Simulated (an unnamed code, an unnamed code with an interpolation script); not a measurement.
## Settings in Wannier-interpolated G0W0: In2S3 (R-3c)

Wanted: errors and cost of interpolated bands of In2S3 (R-3c) under coarser or faulty settings.

Main program and level: unnamed code; maximally localised Wannier functions, LDA, plane waves, PAW.

### 1. Starting point

Symmetry: R-3c, No. 167, trigonal system. Conventional cell: a = 6.561 Å, b = 6.561 Å, c = 17.570 Å, α = 90.00°, β = 90.00°, γ = 120.00°. Nearest to In lie 6 S at 2.51 to 2.75 Å. S has 4 In at 2.51 to 2.75 Å nearest. Farther neighbours and most contacts between anions are not listed.

Coordinates:

```cif
data_structure
_symmetry_space_group_name_H-M 'R-3c:H'
_symmetry_Int_Tables_number 167
_cell_length_a 6.5610
_cell_length_b 6.5610
_cell_length_c 17.5700
_cell_angle_alpha 90.000
_cell_angle_beta 90.000
_cell_angle_gamma 120.000
_cell_volume 655.00
loop_
_atom_site_label
_atom_site_type_symbol
_atom_site_symmetry_multiplicity
_atom_site_Wyckoff_symbol
_atom_site_fract_x
_atom_site_fract_y
_atom_site_fract_z
_atom_site_occupancy
In1 In 12 c 0.66667 0.33333 0.18833 1
S1 S 18 e 0.64333 0.66667 0.41667 1
```

The cell and positions come from the Crystallography Open Database and are kept as given unless a step says otherwise. The default PAW set here is soft_2. Its files were made with PBE.

### 2. Wannier model on 8×8×8

Localised functions give a small Hamiltonian that interpolates between mesh points at no cost.

Input file input.yaml:

```yaml
crystal:
  lattice:
    - [3.2805, 1.8939975581, 5.8566666667]
    - [-3.2805, 1.8939975581, 5.8566666667]
    - [0.0, -3.7879951162, 5.8566666667]
  atoms:
    - { symbol: In, position: [0.355, 0.355, 0.355] }
    - { symbol: In, position: [0.145, 0.145, 0.145] }
    - { symbol: In, position: [0.645, 0.645, 0.645] }
    - { symbol: In, position: [0.855, 0.855, 0.855] }
    - { symbol: S, position: [0.56, 0.94, 0.25] }
    - { symbol: S, position: [0.25, 0.56, 0.94] }
    - { symbol: S, position: [0.94, 0.25, 0.56] }
    - { symbol: S, position: [0.44, 0.06, 0.75] }
    - { symbol: S, position: [0.75, 0.44, 0.06] }
    - { symbol: S, position: [0.06, 0.75, 0.44] }
kpoints:
  mp_grid: { grid: [4, 4, 4] }
hamiltonian:
  xc: lda
scf:
  occupations: { method: fixed }
  n_extra_bands: 116
output:
  wannier:
    kmesh: [8, 8, 8]
    projections:
      - { species: In, l: s, shell: 5 }
      - { species: In, l: p, shell: 5 }
      - { species: S, l: p, shell: 3 }
    minimise: true
    write_hr: true
    seedname: w
    conv_tol: 1.0e-06
    max_iter: 20000
    stability_check: false
    disentanglement:
      window: [0.02, 16.65]
      frozen_window: [0.02, 10.16]
      conv_tol: 1.0e-08
```

Started as:

```sh
> dft run input.yaml --threads 16 --pin off --max-ram 64512MiB --backend cuda --events-out ev --progress --plain --runs-dir out --devices 1 --max-vram 78GiB
```

Numbers of over 12 decimals in the logs are rounded to 6 here.

Output:

```text
scf.n_extra_bands = 116 over 44 filled bands (N_el = 88.0): the run solves 160 bands
GPUs: using 1 of 1 available (devices: 1).
Engine: dft, aarch64-unknown-linux-gnu
Pseudopotentials: kind: paw
Pseudopotential: In, paw, valence charge 13, recommended cutoff 420 eV (normal), In.paw
Pseudopotential: S, paw, valence charge 6, recommended cutoff 420 eV (normal), S.paw
Functional definition: SPW92
  exchange = slater_x
  correlation = pw_c
[...]
Crystal: 10 atoms, lattice volume = 218.334 Å³
Basis set: ecut = 420 eV, 4243 PW (Γ)
Bands: 160, of which v1, the nominal top of the filled ones, is band 44 counted from 1 (43 counted from 0)
Symmetry: 12 space group operations
Space group: R-3c (ITA 167), of the structure as read, at distance tolerance 6.0e-5 Å
k-points: 13 of 64
Non-local potential: In, projectors of the file, l = 0: 2, l = 1: 2, l = 2: 2, l = 3: 2
Non-local potential: S, projectors of the file, l = 0: 2, l = 1: 2, l = 2: 2
PAW form: soft (Blöchl's): semilocal exchange-correlation on the pseudo side does not see the compensation charge
PAW frozen core: In, regenerated for the run's functional, and the local potential with it (the file was generated under x = pbe(κ = 0.804, μ = 0.219515), c = pbe(β = 0.066725))
PAW frozen core: S, regenerated for the run's functional, and the local potential with it (the file was generated under x = pbe(κ = 0.804, μ = 0.219515), c = pbe(β = 0.066725))
PAW one-centre angular grid: In, 590 points (default); XC on 64 Gauss nodes
PAW one-centre angular grid: S, 110 points (default); XC on 64 Gauss nodes
Initial density: superposition of atomic densities (neutral atoms: chi_scale 0, normalization atom), corrected by the library's trained network
Initial wavefunctions: pseudopotential atomic-orbital guess
[...]
Functional: x = slater, c = lda
SCF iter   1: F=—  HF=-27051.438068 eV  |F-HF|=—  |Δ(HF+E_count)|=         —  Δρ=8.28e-3  dr2=1.32e-1  ethr=1.77e-3  ⟨swp⟩=4.8  Hψ=7198  notcnv=0  defer=1476
preconditioner: auto → Resta (q_TF=auto, 2.345 Å⁻¹)  ε∞=1.7  [insulator: Δε(μ)=0.241 eV  Ē_g=27.676 eV  n_scr=58 (ndim 8)  ℏωp=23.6 eV  f_vac=0.014  ε∞_Penn≈1.7]
SCF iter   2: F=—  HF=-27051.389116 eV  |F-HF|=—  |Δ(HF+E_count)|=   4.90e-2  Δρ=3.39e-3  dr2=1.61e-2  ethr=1.50e-4  ⟨swp⟩=2.0  Hψ=2418  notcnv=0  defer=1482
SCF iter   3: F=—  HF=-27051.384103 eV  |F-HF|=—  |Δ(HF+E_count)|=   5.01e-3  Δρ=6.20e-4  dr2=5.47e-4  ethr=1.83e-5  ⟨swp⟩=2.3  Hψ=1201  notcnv=0  defer=1482
SCF iter   4: F=—  HF=-27051.384056 eV  |F-HF|=—  |Δ(HF+E_count)|=   4.73e-5  Δρ=1.54e-4  dr2=4.47e-5  ethr=6.21e-7  ⟨swp⟩=2.5  Hψ=1222  notcnv=0  defer=1467
SCF iter   5: F=—  HF=-27051.383925 eV  |F-HF|=—  |Δ(HF+E_count)|=   1.31e-4  Δρ=2.63e-5  dr2=1.90e-6  ethr=5.08e-8  ⟨swp⟩=2.0  Hψ=1209  notcnv=0  defer=1442
SCF iter   6: F=—  HF=-27051.383925 eV  |F-HF|=—  |Δ(HF+E_count)|=   3.16e-8  Δρ=7.93e-6  dr2=1.17e-7  ethr=2.16e-9  ⟨swp⟩=2.0  Hψ=921  notcnv=0  defer=1442
SCF iter   7: F=-27051.383925 eV  HF=-27051.383925 eV  |F-HF|=9.90e-10  |Δ(HF+E_count)|=   1.81e-8  Δρ=8.94e-7  dr2=2.34e-9  ethr=1.14e-10  ⟨swp⟩=13.0  Hψ=16846  notcnv=0
SCF 1 converged in 7 iterations: F = -27051.383925 eV  dr2 = 2.34e-9
[...]
NSCF: frozen V_eff on 13 k-points
[...]
concurrent solve slots: 14 of 16 are kept, ahead of what memory takes: no pass of the eigensolver takes more rounds on 14
[...]
NSCF: frozen V_eff on 68 k-points
the Wannier pass solved 68 of the 512 points of its mesh, and has the states at the others by symmetry: states obtained by the crystal's operations at points that were solved too leave a residual of 4.18e-13 eV (read by the count's bands and the next), within 8.33e-6 eV
SCF converged after 7 iterations
[...]
Wannier search: line search 1 of at most 20000: gauge-dependent spread (as the search counts it) 25.7535539 Å², largest recent change 2.2e0 Å² against conv_tol 1.0e-6 Å², 0 stops escaped
Wannier search: line search 100 of at most 20000: gauge-dependent spread (as the search counts it) 12.6977664 Å², largest recent change 2.4e-2 Å² against conv_tol 1.0e-6 Å², 0 stops escaped
Wannier search: line search 200 of at most 20000: gauge-dependent spread (as the search counts it) 12.2227790 Å², largest recent change 5.6e-4 Å² against conv_tol 1.0e-6 Å², 0 stops escaped
Wannier search: line search 300 of at most 20000: gauge-dependent spread (as the search counts it) 12.2086775 Å², largest recent change 2.6e-5 Å² against conv_tol 1.0e-6 Å², 0 stops escaped
Wannier search: line search 400 of at most 20000: gauge-dependent spread (as the search counts it) 12.2078253 Å², largest recent change 3.5e-6 Å² against conv_tol 1.0e-6 Å², 0 stops escaped
Wannier search: line search 500 of at most 20000: gauge-dependent spread (as the search counts it) 12.2075422 Å², largest recent change 2.9e-6 Å² against conv_tol 1.0e-6 Å², 0 stops escaped
Wannier search: line search 600 of at most 20000: gauge-dependent spread (as the search counts it) 12.2072959 Å², largest recent change 2.6e-6 Å² against conv_tol 1.0e-6 Å², 0 stops escaped
Wannier search: line search 700 of at most 20000: gauge-dependent spread (as the search counts it) 12.2070649 Å², largest recent change 2.4e-6 Å² against conv_tol 1.0e-6 Å², 0 stops escaped
[...]
Wannier search: line search 1700 of at most 20000: gauge-dependent spread (as the search counts it) 12.2053564 Å², largest recent change 1.5e-6 Å² against conv_tol 1.0e-6 Å², 0 stops escaped
Wannier search: line search 1800 of at most 20000: gauge-dependent spread (as the search counts it) 12.2052344 Å², largest recent change 1.3e-6 Å² against conv_tol 1.0e-6 Å², 0 stops escaped
Wannier search: line search 1900 of at most 20000: gauge-dependent spread (as the search counts it) 12.2051190 Å², largest recent change 1.2e-6 Å² against conv_tol 1.0e-6 Å², 0 stops escaped
Wannier search: line search 2000 of at most 20000: gauge-dependent spread (as the search counts it) 12.2050086 Å², largest recent change 1.3e-6 Å² against conv_tol 1.0e-6 Å², 0 stops escaped
```

The job ended after 31 s (1 × NVIDIA GB200 (shared by 2 runs) with 16 threads of Arm Neoverse V2, shared host; peak memory 2.7 GiB).

Reading the cycles: dr2 is the Hartree energy of the density residual (eV), the measure of convergence; HF is the Harris–Foulkes estimate of the energy, which meets the free energy F at convergence.

Numbers from this step:

```yaml
gauge_invariant_spread: 101.8 Å²
diagonal_spread: 0.1064 Å²
off_diagonal_spread: 12.10 Å²
total_spread: 114.1 Å²
least_projectability: 0.2291
localisation_steps: 2006
disentanglement_steps: 469
r_m_s_interpolation_error: 2.96e-4 eV
r_m_s_error_near_the_gap: 3.20e-4 eV
```

Near the gap the model misses directly solved bands by 0.3 meV r.m.s. and by 2 meV at most in the window tested. This tests the starting bands, not the corrections carried with them.

### 3. Wannier model on 4×4×4

Edit input.yaml of step 2 so:

```diff
@@ -25,3 +25,3 @@
   wannier:
-    kmesh: [8, 8, 8]
+    kmesh: [4, 4, 4]
     projections:
```

Output:

```text
[...]
GPUs: using 1 of 1 available (devices: 1).
[...]
Crystal: 10 atoms, lattice volume = 218.334 Å³
Basis set: ecut = 420 eV, 4243 PW (Γ)
Bands: 160, of which v1, the nominal top of the filled ones, is band 44 counted from 1 (43 counted from 0)
Symmetry: 12 space group operations
[...]
k-points: 13 of 64
[...]
SCF iter   1: F=—  HF=-27051.438068 eV  |F-HF|=—  |Δ(HF+E_count)|=         —  Δρ=8.28e-3  dr2=1.32e-1  ethr=1.77e-3  ⟨swp⟩=4.8  Hψ=7198  notcnv=0  defer=1476
[...]
SCF iter   7: F=-27051.383925 eV  HF=-27051.383925 eV  |F-HF|=9.90e-10  |Δ(HF+E_count)|=   1.81e-8  Δρ=8.94e-7  dr2=2.34e-9  ethr=1.14e-10  ⟨swp⟩=13.0  Hψ=16846  notcnv=0
SCF 1 converged in 7 iterations: F = -27051.383925 eV  dr2 = 2.34e-9
[...]
NSCF: frozen V_eff on 13 k-points
[...]
SCF converged after 7 iterations
Free energy (F): -27051.383925 eV
[...]
Internal energy: -27051.383925 eV  (E = F + TS)
[...]
k-point 12: bands = [... 40 lower, 6.5124, 6.5124, 6.5124, 6.5124, 8.7705, 8.7705, 10.2377, 10.2377, ... 15 higher]
[...]
WARN: <dir> 32 periodic images of 32 elements of H(R) lie 4.88e-4 to 1.95e-3 Å beyond their element's nearest image, near the 9.77e-4 Å window within which an element is shared among its images; whether they share it moves the interpolated H(k) by 1.4e-3 eV (Frobenius norm, root mean square over the Brillouin zone); at the model's own mesh points H(k) does not change
```

Elapsed: 17 s, on 1 × NVIDIA GB200 (shared by 2 runs) with 16 threads; peak memory 1.4 GiB.

Numbers from this step:

| Item | Value |
| --- | --- |
| gauge-invariant spread | 87.99 Å² |
| diagonal spread | 0.07909 Å² |
| off-diagonal spread | 13.28 Å² |
| total spread | 101.4 Å² |
| least projectability | 0.2401 |
| localisation steps | 1110 |
| disentanglement steps | 137 |
| r.m.s. interpolation error | 0.004146 eV |
| r.m.s. error near the gap | 0.004165 eV |

Near the gap the model misses directly solved bands by 4.2 meV r.m.s. and by 21 meV at most in the window tested. This tests the starting bands, not the corrections carried with them.

Frozen up to 3.30 eV; above it the model need not follow the bands. Electronic bands along the path, in eV, zero at the valence-band top; v1 is the highest filled band, c1 the lowest empty one:

| point | v4 | v3 | v2 | v1 | c1 | c2 | c3 | c4 |
| --- | --- | --- | --- | --- | --- | --- | --- | --- |
| Γ | -0.36 | -0.36 | -0.25 | -0.25 | 0.30 | 2.14 | 3.02 | 4.85 |
| halfway | -0.42 | -0.42 | -0.23 | -0.23 | 1.51 | 2.16 | 2.84 | 4.38 |
| T | -0.34 | -0.34 | -0.34 | -0.34 | 1.91 | 1.91 | 3.38 | 3.38 |
| halfway | -0.84 | -0.84 | -0.46 | -0.46 | 2.22 | 2.22 | 3.56 | 3.56 |
| H2 | -0.61 | -0.61 | -0.38 | -0.38 | 2.31 | 2.31 | 2.98 | 2.98 |
| jump to H0 | -0.61 | -0.61 | -0.38 | -0.38 | 2.31 | 2.31 | 2.98 | 2.98 |
| halfway | -0.58 | -0.58 | -0.26 | -0.26 | 2.13 | 2.13 | 2.87 | 2.87 |
| L | -0.98 | -0.98 | -0.17 | -0.17 | 2.14 | 2.14 | 3.02 | 3.02 |
| halfway | -0.58 | -0.58 | -0.21 | -0.03 | 1.86 | 2.11 | 3.19 | 4.14 |
| Γ | -0.36 | -0.36 | -0.25 | -0.25 | 0.30 | 2.14 | 3.02 | 4.85 |
| halfway | -0.64 | -0.23 | -0.21 | -0.01 | 2.05 | 2.16 | 3.26 | 3.60 |
| S0 | -0.63 | -0.53 | -0.49 | -0.20 | 2.17 | 2.40 | 2.63 | 3.01 |
| jump to S2 | -0.63 | -0.53 | -0.49 | -0.20 | 2.17 | 2.40 | 2.63 | 3.01 |
| halfway | -0.84 | -0.64 | -0.28 | -0.19 | 2.45 | 2.57 | 2.93 | 2.94 |
| F | -0.94 | -0.66 | -0.22 | -0.19 | 2.48 | 2.77 | 2.80 | 3.30 |
| halfway | -0.62 | -0.56 | -0.33 | -0.20 | 1.91 | 2.39 | 3.30 | 4.08 |
| Γ | -0.36 | -0.36 | -0.25 | -0.25 | 0.30 | 2.14 | 3.02 | 4.85 |

The same for Kohn-Sham, solved directly:

| point | v4 | v3 | v2 | v1 | c1 | c2 | c3 | c4 |
| --- | --- | --- | --- | --- | --- | --- | --- | --- |
| Γ | -0.36 | -0.36 | -0.25 | -0.25 | 0.30 | 2.14 | 3.02 | 4.78 |
| T | -0.34 | -0.34 | -0.34 | -0.34 | 1.91 | 1.91 | 3.38 | 3.38 |
| H2 | -0.61 | -0.61 | -0.38 | -0.38 | 2.31 | 2.31 | 2.97 | 2.97 |
| H0 | -0.61 | -0.61 | -0.38 | -0.38 | 2.31 | 2.31 | 2.97 | 2.97 |
| L | -0.98 | -0.98 | -0.17 | -0.17 | 2.14 | 2.14 | 3.02 | 3.02 |
| Γ | -0.36 | -0.36 | -0.25 | -0.25 | 0.30 | 2.14 | 3.02 | 4.78 |
| S0 | -0.63 | -0.53 | -0.49 | -0.21 | 2.17 | 2.40 | 2.63 | 3.01 |
| S2 | -0.63 | -0.53 | -0.49 | -0.21 | 2.17 | 2.40 | 2.63 | 3.01 |
| F | -0.94 | -0.66 | -0.22 | -0.19 | 2.48 | 2.77 | 2.80 | 3.30 |
| Γ | -0.36 | -0.36 | -0.25 | -0.25 | 0.30 | 2.14 | 3.02 | 4.78 |

### 4. A faulty Wannier input

Edit input.yaml of step 3 so:

```diff
@@ -34,3 +34,3 @@
     conv_tol: 1.0e-06
-    max_iter: 20000
+    max_iter: 3
     stability_check: false
```

Output:

```text
Error: invalid value for `output.wannier.max_iter`: must be ≥ 5; got 3
```

Wall time 0.1 s (16 threads); peak memory 0.053 GiB.

The input was rejected at the start.

The program's message: “Error: invalid value for `output.wannier.max_iter`: must be ≥ 5; got 3”

The fault put into this input: too few iterations.

### 5. G0W0: 4×4×4 mesh, 1402 empty bands, screening to 200 eV

Now the one-shot GW correction: screening in the RPA, then the self-energy of the levels asked for.

This step: G0W0 on LDA, plane waves, PAW.

input.yaml, the sections that differ from step 4:

```yaml
scf:
  occupations: { method: fixed }
gw:
  n_empty_bands: 1402
  ecut_chi: 200.0
  qp_bands: [v18, c4]
  screening: { model: contour_deformation }
# crystal, kpoints, hamiltonian: as in step 4
# output: removed
```

Output:

```text
GPUs: using 1 of 1 available (devices: 1).
[...]
Crystal: 10 atoms, lattice volume = 218.334 Å³
Basis set: ecut = 420 eV, 4243 PW (Γ)
Bands: 54, of which v1, the nominal top of the filled ones, is band 44 counted from 1 (43 counted from 0)
Symmetry: 12 space group operations
[...]
k-points: 13 of 64
[...]
10    43      6.2964   -18.2031     2.0938   -15.6429  0.7031     5.7973     5.8300  root
[...]
12    45      8.7705   -10.6942    -3.9223   -14.8957  0.7437     9.0561     9.0498  root
    12    46      8.7705   -10.6942    -3.9223   -14.8957  0.7437     9.0561     9.0498  root
    12    47     10.2378    -9.6850    -4.4498   -14.4601  0.7460    10.5732    10.5631  root
    12    48     10.2378    -9.6850    -4.4498   -14.4601  0.7460    10.5732    10.5631  root
[key lines of the parts left out:]
SCF converged after 7 iterations
Free energy (F): -27051.383925 eV
Fermi energy:    6.827375 eV
```

It took 3.1 min on 1 × NVIDIA GB200 (shared by 2 runs) with 16 threads; peak memory 4.9 GiB; 6.7 min of CPU time.

The G0W0 gap on the mesh is 1.094 eV.

[end of part 1 of 2]

[Paths, hosts, dates, memory and timing lines, banners, echoed tables and standing remarks are left out of the program output.]

[Logs are printed without paths, hosts, clocks, repeated set-up lines and the standing remarks that a program may print on its own settings, such as how far it seeks lower states.]

[Runs of the session that timed out or met a known fault of the program may be left out.]

[Hosts, paths, dates, database ids (printed as entryN), source tags and the programs' standing remarks are cut or masked in the printed files.]
